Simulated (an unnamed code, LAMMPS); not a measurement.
# Which site? a vacancy of O in amorphous 43ZrO2-57SiO2 (mol %) (84 atoms)

At which site of amorphous 43ZrO2-57SiO2 (mol %) (84 atoms) does a vacancy of O cost least, and what about the site decides it?

Main program and level: unnamed code; Kohn-Sham DFT, PBE, PAW (set soft_2), plane waves.

## Step 1: The structure

The cell holds 84 atoms: 12 Zr, 16 Si and 56 O. Cell: a = 10.620 Å, b = 10.620 Å, c = 10.620 Å, α = 90.0°, β = 90.0°, γ = 90.0°. 84 atoms (12 Zr, 16 Si, 56 O) placed at random at 3.38 g/cm³, melted at 5000 K for 10 ps at fixed volume with the Morse and Coulomb pair potential with partial charges (Pedone, Malavasi, Menziani, Cormack and Segre, J. Phys. Chem. B 110, 11780 (2006)). Quenched from 5000 K to 300 K at 50 K/ps and fixed volume, held 5 ps, then minimised at fixed cell.

Limits known from the start: The quench rate of 50 K/ps is many orders above laboratory rates, so the cell is likely richer in defects and strain than a real sample. The network of bonds at the start is that of the classical potential that made the cell, and needn't be the one that DFT or experiment would give. Sampling is at Γ alone, for a cell whose shortest periodic width is 11 Å.

## Step 2: Single point at the start

A single point comes first, to see the forces before anything moves.

Input file input.yaml:

```yaml
crystal:
  lattice:
    - [10.6201, 0.0, 0.0]
    - [0.0, 10.6201, 0.0]
    - [0.0, 0.0, 10.6201]
  atoms:
    - { symbol: Zr, position: [0.93289, 0.78372, 0.99234] }
    - { symbol: Zr, position: [0.36061, 0.68465, 0.07304] }
    - { symbol: Zr, position: [0.5382, 0.91803, 0.31804] }
    - { symbol: Zr, position: [0.18511, 0.43028, 0.84045] }
    - { symbol: Zr, position: [0.38841, 0.38862, 0.51715] }
    - { symbol: Zr, position: [0.38543, 0.61142, 0.70221] }
    - { symbol: Zr, position: [0.54214, 0.61575, 0.35133] }
    - { symbol: Zr, position: [0.16393, 0.42328, 0.21814] }
    - { symbol: Zr, position: [0.79518, 0.17345, 0.4464] }
    - { symbol: Zr, position: [0.0043, 0.12156, 0.68748] }
    - { symbol: Zr, position: [0.08042, 0.40161, 0.56666] }
    - { symbol: Zr, position: [0.88487, 0.64362, 0.70627] }
    - { symbol: Si, position: [0.93775, 0.46653, 0.03948] }
    - { symbol: Si, position: [0.78571, 0.24394, 0.91049] }
    - { symbol: Si, position: [0.4845, 0.3771, 0.21144] }
    - { symbol: Si, position: [0.24118, 0.99329, 0.4262] }
    - { symbol: Si, position: [0.81276, 0.74491, 0.28291] }
    - { symbol: Si, position: [0.35247, 0.15591, 0.90294] }
    - { symbol: Si, position: [0.86139, 0.47136, 0.33221] }
    - { symbol: Si, position: [0.6613, 0.38272, 0.6862] }
    - { symbol: Si, position: [0.63132, 0.85264, 0.06341] }
    - { symbol: Si, position: [0.58744, 0.13846, 0.0839] }
    - { symbol: Si, position: [0.96803, 0.87931, 0.48861] }
    - { symbol: Si, position: [0.11246, 0.81195, 0.71457] }
    - { symbol: Si, position: [0.61324, 0.82684, 0.61847] }
    - { symbol: Si, position: [0.0642, 0.12628, 0.27965] }
    - { symbol: Si, position: [0.16682, 0.97293, 0.04867] }
    - { symbol: Si, position: [0.4294, 0.06679, 0.62746] }
    - { symbol: O, position: [0.13427, 0.02833, 0.18748] }
    - { symbol: O, position: [0.00386, 0.76858, 0.59588] }
    - { symbol: O, position: [0.75524, 0.59746, 0.32644] }
    - { symbol: O, position: [0.31486, 0.29879, 0.89255] }
    - { symbol: O, position: [0.58298, 0.98774, 0.13123] }
    - { symbol: O, position: [0.22889, 0.59567, 0.17977] }
    - { symbol: O, position: [0.5115, 0.52414, 0.16621] }
    - { symbol: O, position: [0.31804, 0.57871, 0.89266] }
    - { symbol: O, position: [0.56669, 0.25977, 0.17151] }
    - { symbol: O, position: [0.86959, 0.81395, 0.39842] }
    - { symbol: O, position: [0.52143, 0.77572, 0.01158] }
    - { symbol: O, position: [0.59275, 0.78473, 0.46035] }
    - { symbol: O, position: [0.9569, 0.25004, 0.54284] }
    - { symbol: O, position: [0.91389, 0.7435, 0.17838] }
    - { symbol: O, position: [0.93794, 0.48102, 0.19612] }
    - { symbol: O, position: [0.35822, 0.98353, 0.33444] }
    - { symbol: O, position: [0.42044, 0.20156, 0.55497] }
    - { symbol: O, position: [0.68279, 0.32092, 0.82384] }
    - { symbol: O, position: [0.71407, 0.1556, 0.00795] }
    - { symbol: O, position: [0.50656, 0.41436, 0.3625] }
    - { symbol: O, position: [0.68511, 0.80045, 0.21713] }
    - { symbol: O, position: [0.75823, 0.50136, 0.67345] }
    - { symbol: O, position: [0.31694, 0.98802, 0.55787] }
    - { symbol: O, position: [0.16248, 0.12383, 0.40512] }
    - { symbol: O, position: [0.51767, 0.44124, 0.66789] }
    - { symbol: O, position: [0.79546, 0.34412, 0.34483] }
    - { symbol: O, position: [0.2345, 0.7371, 0.69824] }
    - { symbol: O, position: [0.52174, 0.74322, 0.69876] }
    - { symbol: O, position: [0.89158, 0.59172, 0.96758] }
    - { symbol: O, position: [0.75223, 0.7822, 0.65951] }
    - { symbol: O, position: [0.44712, 0.75285, 0.25068] }
    - { symbol: O, position: [0.95939, 0.49962, 0.44264] }
    - { symbol: O, position: [0.34147, 0.34947, 0.19044] }
    - { symbol: O, position: [0.26217, 0.45972, 0.65627] }
    - { symbol: O, position: [0.65649, 0.05456, 0.38092] }
    - { symbol: O, position: [0.11158, 0.90475, 0.43657] }
    - { symbol: O, position: [0.92669, 0.09006, 0.32074] }
    - { symbol: O, position: [0.02853, 0.50938, 0.72562] }
    - { symbol: O, position: [0.08722, 0.44342, 0.01134] }
    - { symbol: O, position: [0.24122, 0.83986, 0.04355] }
    - { symbol: O, position: [0.39419, 0.09623, 0.76943] }
    - { symbol: O, position: [0.86038, 0.35137, 0.98983] }
    - { symbol: O, position: [0.01316, 0.75297, 0.8194] }
    - { symbol: O, position: [0.10232, 0.95834, 0.71691] }
    - { symbol: O, position: [0.87584, 0.17235, 0.81806] }
    - { symbol: O, position: [0.06688, 0.26093, 0.22287] }
    - { symbol: O, position: [0.24103, 0.07562, 0.96766] }
    - { symbol: O, position: [0.47241, 0.14107, 0.99122] }
    - { symbol: O, position: [0.55431, 0.9712, 0.61993] }
    - { symbol: O, position: [0.75228, 0.84926, 0.98519] }
    - { symbol: O, position: [0.11657, 0.27582, 0.72415] }
    - { symbol: O, position: [0.69353, 0.27583, 0.58512] }
    - { symbol: O, position: [0.21107, 0.40315, 0.41767] }
    - { symbol: O, position: [0.4163, 0.58916, 0.50111] }
    - { symbol: O, position: [0.90966, 0.00374, 0.55749] }
    - { symbol: O, position: [0.02979, 0.94604, 0.99419] }
kpoints:
  mp_grid: { grid: [1, 1, 1] }
hamiltonian:
  xc: pbe
scf:
  occupations: { method: fermi_dirac, width: 0.025 }
output:
  forces: true
```

Command:

```bash
$ dft run input.yaml --threads 4 --pin off --max-ram 8192MiB --backend cpu --events-out ev --progress --plain --runs-dir out
```

Numbers of over 12 decimals in the logs are rounded to 6 here.

What it wrote:

```text
Engine: dft, x86_64-unknown-linux-gnu
Pseudopotentials: kind: paw
Pseudopotential: Zr, paw, valence charge 12, recommended cutoff 420 eV (normal), Zr.paw
Pseudopotential: Si, paw, valence charge 4, recommended cutoff 420 eV (normal), Si.paw
Pseudopotential: O, paw, valence charge 6, recommended cutoff 420 eV (normal), O.paw
Functional definition: PBE
  parameter kappa = 0.804
  parameter beta = 0.066725
  exchange = pbe_x(kappa = kappa, mu = beta*pi^2/3)
  correlation = pbe_c(beta = beta)
Crystal: 84 atoms, lattice volume = 1197.804 Å³
Basis set: ecut = 420 eV, 23439 PW (Γ), exchange–correlation on 144×144×144 points (8 copies of the dense FFT grid, shifted against one another)
Bands: 356, of which v1, the nominal top of the filled ones, is band 272 counted from 1 (271 counted from 0)
Symmetry: 1 space group operations
Space group: P1 (ITA 1), of the structure as read, at distance tolerance 1.1e-4 Å
k-points: 1
Non-local potential: Zr, projectors of the file, l = 0: 3, l = 1: 2, l = 2: 2, l = 3: 2
Non-local potential: Si, projectors of the file, l = 0: 2, l = 1: 2, l = 2: 2
Non-local potential: O, projectors of the file, l = 0: 2, l = 1: 2, l = 2: 1
PAW form: soft (Blöchl's): semilocal exchange-correlation on the pseudo side does not see the compensation charge
PAW one-centre angular grid: Zr, 590 points (default); XC on 64 Gauss nodes
PAW one-centre angular grid: Si, 110 points (default); XC on 64 Gauss nodes
PAW one-centre angular grid: O, 110 points (default); XC on 64 Gauss nodes
Initial density: superposition of atomic densities (neutral atoms: chi_scale 0, normalization atom), corrected by the library's trained network
Initial wavefunctions: pseudopotential atomic-orbital guess
Functional: x = pbe(κ = 0.804, μ = 0.219515), c = pbe(β = 0.066725)
SCF iter   1: F=—  HF=-92256.877234 eV  |F-HF|=—  |Δ(HF+E_count)|=         —  Δρ=3.47e-3  dr2=1.53e-1  ethr=1.77e-3  ⟨swp⟩=6.0  Hψ=1393  notcnv=0  defer=67
preconditioner: auto → Resta (q_TF=auto, 2.392 Å⁻¹)  ε∞=4.1  [insulator: Δε(μ)=2.652 eV  Ē_g=12.947 eV  σ=0.025 eV  W_gap=1.00  n_scr=256 (ndim 8)  ℏωp=22.7 eV  f_vac=0.163  D(μ)=0.00/eV (n_scr^D=0)  ε∞_Penn≈4.1]
SCF iter   2: F=—  HF=-92256.858185 eV  |F-HF|=—  |Δ(HF+E_count)|=   1.90e-2  Δρ=1.81e-3  dr2=3.38e-2  ethr=2.80e-5  ⟨swp⟩=2.0  Hψ=687  notcnv=0  defer=79
SCF iter   3: F=—  HF=-92256.859408 eV  |F-HF|=—  |Δ(HF+E_count)|=   1.22e-3  Δρ=8.56e-4  dr2=1.07e-2  ethr=6.21e-6  ⟨swp⟩=2.0  Hψ=462  notcnv=0  defer=38
automatic band count: iteration 3 solves 315 bands in place of 356: the levels show a gap, and the empty bands left out lie too high to hold charge; the band table lists the bands solved (type scf.n_extra_bands for more)
SCF iter   4: F=—  HF=-92256.859085 eV  |F-HF|=—  |Δ(HF+E_count)|=   3.23e-4  Δρ=2.65e-4  dr2=1.18e-3  ethr=1.96e-6  ⟨swp⟩=2.0  Hψ=460  notcnv=0  defer=38
SCF iter   5: F=—  HF=-92256.859203 eV  |F-HF|=—  |Δ(HF+E_count)|=   1.18e-4  Δρ=1.86e-4  dr2=4.23e-4  ethr=2.17e-7  ⟨swp⟩=2.0  Hψ=459  notcnv=0  defer=38
SCF iter   6: F=—  HF=-92256.859192 eV  |F-HF|=—  |Δ(HF+E_count)|=   1.10e-5  Δρ=6.01e-5  dr2=4.91e-5  ethr=7.77e-8  ⟨swp⟩=2.0  Hψ=457  notcnv=0  defer=38
SCF iter   7: F=—  HF=-92256.861214 eV  |F-HF|=—  |Δ(HF+E_count)|=   2.02e-3  Δρ=3.67e-5  dr2=1.59e-5  ethr=9.02e-9  ⟨swp⟩=2.0  Hψ=570  notcnv=0  defer=38
SCF iter   8: F=—  HF=-92256.861215 eV  |F-HF|=—  |Δ(HF+E_count)|=   1.30e-6  Δρ=1.42e-5  dr2=2.64e-6  ethr=2.91e-9  ⟨swp⟩=2.0  Hψ=459  notcnv=0  defer=38
SCF iter   9: F=—  HF=-92256.861216 eV  |F-HF|=—  |Δ(HF+E_count)|=   1.07e-6  Δρ=6.67e-6  dr2=5.64e-7  ethr=4.86e-10  ⟨swp⟩=2.0  Hψ=452  notcnv=0  defer=38
SCF iter  10: F=—  HF=-92256.861216 eV  |F-HF|=—  |Δ(HF+E_count)|=   2.06e-7  Δρ=2.83e-6  dr2=1.00e-7  ethr=1.04e-10  ⟨swp⟩=2.0  Hψ=452  notcnv=0  defer=38
SCF iter  11: F=-92256.861216 eV  HF=-92256.861216 eV  |F-HF|=5.76e-9  |Δ(HF+E_count)|=   5.81e-8  Δρ=1.08e-6  dr2=1.55e-8  ethr=1.84e-11  ⟨swp⟩=3.0  Hψ=851  notcnv=0
SCF 1 converged in 11 iterations: F = -92256.861216 eV  dr2 = 1.55e-8
  greatest PAW one-centre occupation: 0.995 electrons in one spin orbital (limit 2), on the Zr atom at site 9 (counted from 0), in its partial waves of l = 0
SCF converged after 11 iterations
Free energy (F): -92256.861216 eV
Harris-Foulkes:  -92256.861216 eV  (|F-HF|=5.76e-9)
Internal energy: -92256.861216 eV  (E = F + TS)
E sigma→0 (E₀):  -92256.861216 eV
Fermi energy:    6.022911 eV
--- Per-component energies (eV) ---
  E_band       = -3602.713251
  E_kinetic    = 14636.986338
  E_local      = -41967.960350  (includes V_loc(G=0)·N_el)
  E_nonlocal   = 3988.782922
  E_hartree    = 15559.058311
  E_xc         = -6990.951136
  E_vxc        = -8357.249213  (∫ρ·V_xc dr)
  E_paw        = -52523.287657  (= ΣΔE_a)
  E_vpaw       = -3021.528728  (= ΣTr[D̂ρ^β])
  E_aug_tail   = 0.141782  (compensation charges beyond the density's cutoff)
  E_ewald      = -24959.631427
  E_smearing   = -0.000000  (= −TS)
  E_closure    = -0.000000  (closes the sum)
  Σ components = -92256.861216   (vs F -92256.861216, Δ=0.00e0)
--- Forces (eV/Å), atoms counted from 1 ---
  atom   1  Zr    -0.82011490     1.66724697     1.81897678
  atom   2  Zr    -1.87791533     0.18177611     0.63150483
  atom   3  Zr    -0.91362585     1.81667129     2.43906971
  atom   4  Zr     0.93271830    -1.22745096     1.01970851
  atom   5  Zr     0.52497887    -1.69332975    -0.50908864
  atom   6  Zr     0.88494354     2.09020247     0.22371655
  atom   7  Zr    -1.85022566     0.16722936    -0.24406715
  atom   8  Zr     1.96911542    -0.35237021     0.73187707
  atom   9  Zr    -0.27390315     0.49780911    -0.76624892
  atom  10  Zr    -0.28226536     1.04672457     0.69706442
  atom  11  Zr    -1.44015344    -0.81882880    -0.81881952
  atom  12  Zr    -1.43429011    -1.60925863    -0.36719974
  atom  13  Si    -0.07245604     0.56603879     0.19547995
  atom  14  Si    -0.80302728     2.24593433    -0.94956745
[...]
atom  83  O     -0.74424295     0.36274688     0.12107281
  atom  84  O     -1.96846913    -1.16563692    -0.86517901
  max |Σ_I F_I| component: 2.20e-5 eV/Å
```

Run time: 55 s. Hardware: 4 threads of Intel Xeon at 2.50GHz (Skylake/Cascade Lake), shared host; peak memory 1.5 GiB; 74 s of CPU time.

Reading the cycles: dr2 is the Hartree energy of the density residual (eV), the measure of convergence; HF is the Harris–Foulkes estimate of the energy, which meets the free energy F at convergence.

The r.m.s. force at the start is 1.0 eV/Å.

## Step 3: Relaxation

With the cell held, the atoms are moved downhill towards a nearby minimum.

Input file input.yaml:

```yaml
crystal:
  lattice:
    - [10.6201, 0.0, 0.0]
    - [0.0, 10.6201, 0.0]
    - [0.0, 0.0, 10.6201]
  atoms:
    [... the 84 atom lines of step 2 ...]
kpoints:
  mp_grid: { grid: [1, 1, 1] }
hamiltonian:
  xc: pbe
scf:
  occupations: { method: fermi_dirac, width: 0.025 }
output:
  forces: true
relax:
  f_tol: 0.05
  max_steps: 150
```

What it wrote:

```text
[...]
Crystal: 84 atoms, lattice volume = 1197.804 Å³
Basis set: ecut = 420 eV, 23439 PW (Γ), exchange–correlation on 144×144×144 points (8 copies of the dense FFT grid, shifted against one another)
Bands: 356, of which v1, the nominal top of the filled ones, is band 272 counted from 1 (271 counted from 0)
Symmetry: 1 space group operations
[...]
k-points: 1
[...]
SCF iter   1: F=—  HF=-92256.877234 eV  |F-HF|=—  |Δ(HF+E_count)|=         —  Δρ=3.47e-3  dr2=1.53e-1  ethr=1.77e-3  ⟨swp⟩=6.0  Hψ=1393  notcnv=0  defer=67
[...]
SCF iter   6: F=-92256.861201 eV  HF=-92256.861194 eV  |F-HF|=7.02e-6  |Δ(HF+E_count)|=   1.33e-5  Δρ=6.01e-5  dr2=4.93e-5  ethr=1.15e-8  ⟨swp⟩=2.0  Hψ=1088  notcnv=0
SCF 1 converged in 6 iterations: F = -92256.861201 eV  dr2 = 4.93e-5
[...]
relax step   1: F+E_penalty+E_count = -92256.86120096 eV  Δ(F+E_penalty+E_count) = +0.000e0 eV  max|allowed force component| = 3.046e0 eV/Å  Δτ_max = 0.0000 Å  (6 SCF iters, dr2 threshold 6.25e-5 eV, accepted)
[...]
relax step   2: F+E_penalty+E_count = -92259.44678929 eV  Δ(F+E_penalty+E_count) = -2.586e0 eV  max|allowed force component| = 2.177e0 eV/Å  Δτ_max = 0.1401 Å  (8 SCF iters, dr2 threshold 1.00e-4 eV, accepted)
[...]
relax step   3: F+E_penalty+E_count = -92260.46421221 eV  Δ(F+E_penalty+E_count) = -1.017e0 eV  max|allowed force component| = 1.144e0 eV/Å  Δτ_max = 0.0851 Å  (6 SCF iters, dr2 threshold 1.00e-4 eV, accepted)
relax step   4: F+E_penalty+E_count = -92261.05133886 eV  Δ(F+E_penalty+E_count) = -5.871e-1 eV  max|allowed force component| = 4.570e-1 eV/Å  Δτ_max = 0.2000 Å  (6 SCF iters, dr2 threshold 1.00e-4 eV, accepted)
relax step   5: F+E_penalty+E_count = -92261.32442793 eV  Δ(F+E_penalty+E_count) = -2.731e-1 eV  max|allowed force component| = 2.881e-1 eV/Å  Δτ_max = 0.2000 Å  (7 SCF iters, dr2 threshold 3.33e-5 eV, accepted)
relax step   6: F+E_penalty+E_count = -92261.52517705 eV  Δ(F+E_penalty+E_count) = -2.007e-1 eV  max|allowed force component| = 2.660e-1 eV/Å  Δτ_max = 0.1950 Å  (7 SCF iters, dr2 threshold 1.32e-5 eV, accepted)
relax step   7: F+E_penalty+E_count = -92261.68536137 eV  Δ(F+E_penalty+E_count) = -1.602e-1 eV  max|allowed force component| = 2.515e-1 eV/Å  Δτ_max = 0.2000 Å  (7 SCF iters, dr2 threshold 2.81e-5 eV, accepted)
relax step   8: F+E_penalty+E_count = -92261.81576523 eV  Δ(F+E_penalty+E_count) = -1.304e-1 eV  max|allowed force component| = 1.882e-1 eV/Å  Δτ_max = 0.2000 Å  (6 SCF iters, dr2 threshold 5.39e-5 eV, accepted)
relax step   9: F+E_penalty+E_count = -92261.83826976 eV  Δ(F+E_penalty+E_count) = -2.250e-2 eV  max|allowed force component| = 7.111e-1 eV/Å  Δτ_max = 0.2000 Å  (7 SCF iters, dr2 threshold 1.98e-5 eV, accepted)
relax step  10: F+E_penalty+E_count = -92261.81131789 eV  Δ(F+E_penalty+E_count) = +2.695e-2 eV  max|allowed force component| = 8.325e-1 eV/Å  Δτ_max = 0.1281 Å  (6 SCF iters, dr2 threshold 1.00e-4 eV, rejected (line search))
relax step  11: F+E_penalty+E_count = -92261.92381238 eV  Δ(F+E_penalty+E_count) = -8.554e-2 eV  max|allowed force component| = 1.643e-1 eV/Å  Δτ_max = 0.0641 Å  (10 SCF iters, accepted)
relax step  12: F+E_penalty+E_count = -92261.92965065 eV  Δ(F+E_penalty+E_count) = -5.838e-3 eV  max|allowed force component| = 2.996e-1 eV/Å  Δτ_max = 0.1000 Å  (9 SCF iters, accepted)
relax step  13: F+E_penalty+E_count = -92261.93990994 eV  Δ(F+E_penalty+E_count) = -1.026e-2 eV  max|allowed force component| = 6.146e-2 eV/Å  Δτ_max = 0.1050 Å  (7 SCF iters, dr2 threshold 5.61e-6 eV, accepted)
[...]
relax step  14: F+E_penalty+E_count = -92261.94304567 eV  Δ(F+E_penalty+E_count) = -3.136e-3 eV  max|allowed force component| = 4.550e-2 eV/Å  Δτ_max = 0.0525 Å  (9 SCF iters, accepted)
SCF converged after 9 iterations
Free energy (F): -92261.943046 eV
[...]
Internal energy: -92261.943046 eV  (E = F + TS)
E sigma→0 (E₀):  -92261.943046 eV
Fermi energy:    6.411362 eV
[...]
--- Forces (eV/Å), atoms counted from 1 ---
  atom   1  Zr     0.00992397    -0.00035535     0.00132483
  atom   2  Zr     0.01627929    -0.00586688    -0.03517694
  atom   3  Zr    -0.00079357     0.01391628    -0.01339027
  atom   4  Zr     0.00607163     0.01424119     0.01138841
  atom   5  Zr     0.01957680    -0.01228318     0.04549861
  atom   6  Zr    -0.02474486     0.00953139    -0.00493433
  atom   7  Zr     0.00459876    -0.01978671     0.02719384
  atom   8  Zr     0.00600528    -0.01942902    -0.02370311
  atom   9  Zr     0.00385953     0.00041453     0.00178928
  atom  10  Zr     0.01632467     0.00969044    -0.00799805
  atom  11  Zr    -0.00285930     0.00421751     0.00365514
  atom  12  Zr    -0.02130622    -0.01211280     0.01072014
  atom  13  Si     0.00325138     0.00015793    -0.00687854
  atom  14  Si     0.00444309     0.01160328    -0.01349383
[...]
atom  83  O      0.00503546     0.00157733    -0.00574179
  atom  84  O     -0.00220049    -0.01323356    -0.00557843
  max |Σ_I F_I| component: 3.28e-5 eV/Å
--- Relaxed structure (14 steps of the walk, 13 accepted, 0 SCFs on fresh bases) ---
  F+E_penalty+E_count = -92261.94304567 eV   max|allowed force component| = 4.550e-2 eV/Å
  atoms:
    - { symbol: Zr, position: [0.920459, 0.792921, 0.995747] }
    - { symbol: Zr, position: [0.358718, 0.679921, 0.086451] }
    - { symbol: Zr, position: [0.548117, 0.935338, 0.359431] }
    - { symbol: Zr, position: [0.216978, 0.413527, 0.851387] }
[...]
- { symbol: O, position: [0.027170, 0.939000, 1.002316] }
```

It took 8.1 min on 4 threads; peak memory 1.5 GiB.

The relaxation converged after 14 steps, 5.08 eV below its start, with a largest force component of 0.045 eV/Å.

(Continued in part 2 of 3.)

[Logs are printed without paths, hosts, clocks, repeated set-up lines and the standing remarks that a program may print on its own settings, such as how far it seeks lower states.]

[Hosts, paths, dates, database ids (printed as entryN), source tags and the programs' standing remarks are cut or masked in the printed files.]
